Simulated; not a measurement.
# How many bands does the GW gap of SrZrS3 (Pnma) need?, part 2 of 2

Wanted: a G0W0 gap for SrZrS3 (Pnma) that is converged in bands and cutoff, or an estimate of the limit.

G0W0 on LDA, plane waves, PAW. Known limits of the many-body steps: not at the basis limit; no spin-orbit coupling; coarse k mesh.

So far. Step 4 (1392 empty bands, screening to 120 eV): Against the run with 2×2×2 mesh, 647 empty bands, screening to 72 eV, the gap moves by +0.09 eV.

### Step 5. Changing the frequency model: 2×2×2 mesh, 647 empty bands, screening to 72 eV, plasmon pole

A plasmon pole stands in for the full frequency dependence of the screening; this run shows what that costs in accuracy. Bands and cutoff differ from the step before, so it is read against an earlier run that matches them.

File input.yaml:

```yaml
crystal:
  lattice:
    - [7.103, 0.0, 0.0]
    - [0.0, 9.758, 0.0]
    - [0.0, 0.0, 6.731]
  atoms:
    - { symbol: Sr, position: [0.0807734356, 0.25, 0.4749539902] }
    - { symbol: Sr, position: [0.4192265644, 0.75, 0.9749539902] }
    - { symbol: Sr, position: [0.5807734356, 0.25, 0.0250460098] }
    - { symbol: Sr, position: [0.9192265644, 0.75, 0.5250460098] }
    - { symbol: Zr, position: [0.0, 0.0, 0.0] }
    - { symbol: Zr, position: [0.5, 0.0, 0.5] }
    - { symbol: Zr, position: [0.5, 0.5, 0.5] }
    - { symbol: Zr, position: [0.0, 0.5, 0.0] }
    - { symbol: S, position: [0.5196191021, 0.75, 0.4027317495] }
    - { symbol: S, position: [0.9803808979, 0.25, 0.9027317495] }
    - { symbol: S, position: [0.0196191021, 0.75, 0.0972682505] }
    - { symbol: S, position: [0.4803808979, 0.25, 0.5972682505] }
    - { symbol: S, position: [0.3026785103, 0.0502321861, 0.1933251805] }
    - { symbol: S, position: [0.1973214897, 0.9497678139, 0.6933251805] }
    - { symbol: S, position: [0.8026785103, 0.4497678139, 0.3066748195] }
    - { symbol: S, position: [0.6973214897, 0.5502321861, 0.8066748195] }
    - { symbol: S, position: [0.3026785103, 0.4497678139, 0.1933251805] }
    - { symbol: S, position: [0.1973214897, 0.5502321861, 0.6933251805] }
    - { symbol: S, position: [0.8026785103, 0.0502321861, 0.3066748195] }
    - { symbol: S, position: [0.6973214897, 0.9497678139, 0.8066748195] }
kpoints:
  mp_grid: { grid: [2, 2, 2] }
hamiltonian:
  xc: lda
scf:
  occupations: { method: fixed }
gw:
  n_empty_bands: 647
  ecut_chi: 72
  qp_bands: [v2, c2]
  qp_kpoints: band_edges
  screening: { model: godby_needs }
```

Run with:

```sh
$ dft run input.yaml --threads 32 --pin off --max-ram 129024MiB --backend cuda --events-out ev --progress --plain --runs-dir out --devices 1 --max-vram 157GiB  # rebuilt from the run's record
```

Numbers of over 12 decimals in the logs are rounded to 6 here.

What it wrote:

```text
GPUs: using 1 of 1 available (devices: 1).
[...]
GPU FFT provider: cuFFT
GPU libraries: cuBLAS 13.8.1, cuFFT 12.4.0, cuSOLVER 12.3.2
[...]
Crystal: 20 atoms, lattice volume = 466.533 Å³
Basis set: ecut = 420 eV, 9129 PW (Γ)
Bands: 100, of which v1, the nominal top of the filled ones, is band 80 counted from 1 (79 counted from 0)
Symmetry: 8 space group operations
[...]
k-points: 8
[...]
1    82      9.0792    -9.4830    -4.7384   -15.0816  0.7756     9.9423     9.9394  root
[...]
7    79      6.4745   -17.4479     2.4110   -14.9030  0.7646     6.3405     6.3406  root
     7    80      6.4745   -17.4479     2.4110   -14.9030  0.7646     6.3405     6.3406  root
     7    81      8.9922   -10.5297    -4.4030   -15.7773  0.7736     9.8425     9.8367  root
     7    82      8.9922   -10.5297    -4.4030   -15.7773  0.7736     9.8425     9.8367  root
[key lines of the parts left out:]
SCF converged after 7 iterations
Free energy (F): -40558.738258 eV
Fermi energy:    6.990864 eV
```

Wall time 9.1 s (1 × NVIDIA GB200 with 32 threads of Arm Neoverse V2, shared host); peak memory 3 GiB.

Numbers from this step:

* bands summed: 727
* plasmon-pole fit frequency: 21.75 eV
* RPA ε∞ on this mesh (eigenvalues): 12.22, 12.87, 15.10
* plane waves in the screening matrix: 649
* G0W0 gap on the mesh: 1.962 eV
* k of the valence top: 0, 0, 0
* k of the conduction bottom: 0, 0, 0
* starting gap on the mesh: 1.050 eV
* least direct G0W0 gap on the computed points: 1.962 eV

Against the run with 2×2×2 mesh, 647 empty bands, screening to 72 eV, the gap moves by +0.03 eV.

### Step 6. Changing the files: 2×2×2 mesh, 647 empty bands, screening to 72 eV, hard PAW files

Other atomic data (hard PAW) test the pseudisation: the cutoff goes from 420 to 510 eV, with the same valence electrons.

Changes to input.yaml since step 5:

```diff
@@ -30,2 +30,3 @@
   xc: lda
+  pseudopotentials: { kind: paw, source: dft }
 scf:
@@ -37,2 +38,2 @@
   qp_kpoints: band_edges
-  screening: { model: godby_needs }
+  screening: { model: contour_deformation }
```

What it wrote:

```text
GPUs: using 1 of 1 available (devices: 1).
[...]
GPU FFT provider: cuFFT
GPU libraries: cuBLAS 13.8.1, cuFFT 12.4.0, cuSOLVER 12.3.2
[...]
Crystal: 20 atoms, lattice volume = 466.533 Å³
Basis set: ecut = 510 eV, 12169 PW (Γ)
Bands: 100, of which v1, the nominal top of the filled ones, is band 80 counted from 1 (79 counted from 0)
Symmetry: 8 space group operations
[...]
k-points: 8
[...]
1    82      9.0936    -9.4862    -4.8271   -15.0861  0.7284     9.8946     9.8664  root
[...]
7    79      6.4871   -17.4477     2.4131   -14.9051  0.7143     6.3570     6.3576  root
     7    80      6.4871   -17.4477     2.4131   -14.9051  0.7143     6.3570     6.3576  root
     7    81      9.0065   -10.5334    -4.4948   -15.7831  0.7242     9.7852     9.7614  root
     7    82      9.0065   -10.5334    -4.4948   -15.7831  0.7242     9.7852     9.7614  root
[key lines of the parts left out:]
SCF converged after 9 iterations
Free energy (F): -40562.832450 eV
Fermi energy:    7.003198 eV
```

Run time: 12 s. Hardware: 1 × NVIDIA GB200 with 32 threads; peak memory 3.5 GiB; 40 s of CPU time.

This step gave:

* bands summed: 727
* RPA ε∞ on this mesh (eigenvalues): 12.20, 12.85, 15.07
* plane waves in the screening matrix: 649
* G0W0 gap on the mesh: 1.930 eV
* k of the valence top: 0, 0, 0
* k of the conduction bottom: 0, 0, 0
* starting gap on the mesh: 1.052 eV
* least direct G0W0 gap on the computed points: 1.930 eV

Against the run with 2×2×2 mesh, 647 empty bands, screening to 72 eV, the gap moves by −0.002 eV.

### Step 7. Side by side

Times are wall times on 1 × NVIDIA GB200 with 32 threads of Arm Neoverse V2, shared host, good to a factor of about two.

```
 mesh        files            frequency  bands summed  cutoff (eV)  start (eV)  G0W0 (eV)   time  host memory (GiB)
2×2×2  default PAW  contour deformation           308           36       1.050      1.981  4.7 s                1.9
2×2×2  default PAW  contour deformation           727           72       1.050      1.932  9.5 s                3.2
2×2×2  default PAW  contour deformation          1472          120       1.050      2.021   25 s                5.9
2×2×2  default PAW         plasmon pole           727           72       1.050      1.962  9.1 s                3.0
2×2×2     hard PAW  contour deformation           727           72       1.052      1.930   12 s                3.5
```

How the two edges are built up, in eV (the quasiparticle level is the starting level plus Σx plus Σc less Vxc):

| run | edge | start | Σx | Σc | Vxc | Z | QP |
| --- | --- | --- | --- | --- | --- | --- | --- |
| 308 bands | valence top | 6.99 | -18.13 | 2.56 | -15.87 | 0.74 | 7.29 |
| 308 bands | conduction bottom | 8.04 | -9.72 | -4.02 | -14.97 | 0.75 | 9.27 |
| 727 bands | valence top | 6.99 | -18.13 | 2.17 | -15.87 | 0.73 | 6.90 |
| 727 bands | conduction bottom | 8.04 | -9.72 | -4.46 | -14.97 | 0.74 | 8.83 |
| 1472 bands | valence top | 6.99 | -18.13 | 1.91 | -15.87 | 0.73 | 6.64 |
| 1472 bands | conduction bottom | 8.04 | -9.72 | -4.63 | -14.97 | 0.74 | 8.66 |

### Step 8. Summary of results

```yaml
308_bands_36_ev: 1.981 eV
727_bands_72_ev: 1.932 eV
1472_bands_120_ev: 2.021 eV
mesh_and_start: 2×2×2, LDA
```

**Reading.** From 308 to 1472 bands the gap moves by +0.04 eV while the time grows 5.2-fold. Σc changes by −0.65 eV at the valence top and −0.61 eV at the conduction bottom, so the levels themselves move more than the gap between them. The gap turns back along the series, so no limit is drawn from it. The plasmon-pole model gives +0.03 eV against contour deformation, 3 % of the correction, and saved no time in this program. Hard PAW files move the gap by −0.002 eV at equal bands and cutoff, +0.002 eV of it in the start. The 2×2×2 mesh is coarse for this cell (its supercell is 13 Å along the shortest edge). The RPA ε∞ on it, from the LDA start, is 12.21, 12.86 and 15.08; such meshes misread the long-range screening, most where the gap is narrow. The many-body steps are scalar-relativistic: spin-orbit coupling is not in them.

[Paths, hosts, dates, memory and timing lines, banners, echoed tables and standing remarks are left out of the program output.]

[Logs are printed without paths, hosts, clocks, repeated set-up lines and the standing remarks that a program may print on its own settings, such as how far it seeks lower states.]

[Runs of the session that timed out or met a known fault of the program may be left out.]

[Cells called generated may have been cut or substituted from an entry of the Crystallography Open Database or the Materials Project.]

[Hosts, paths, dates, database ids (printed as entryN), source tags and the programs' standing remarks are cut or masked in the printed files.]
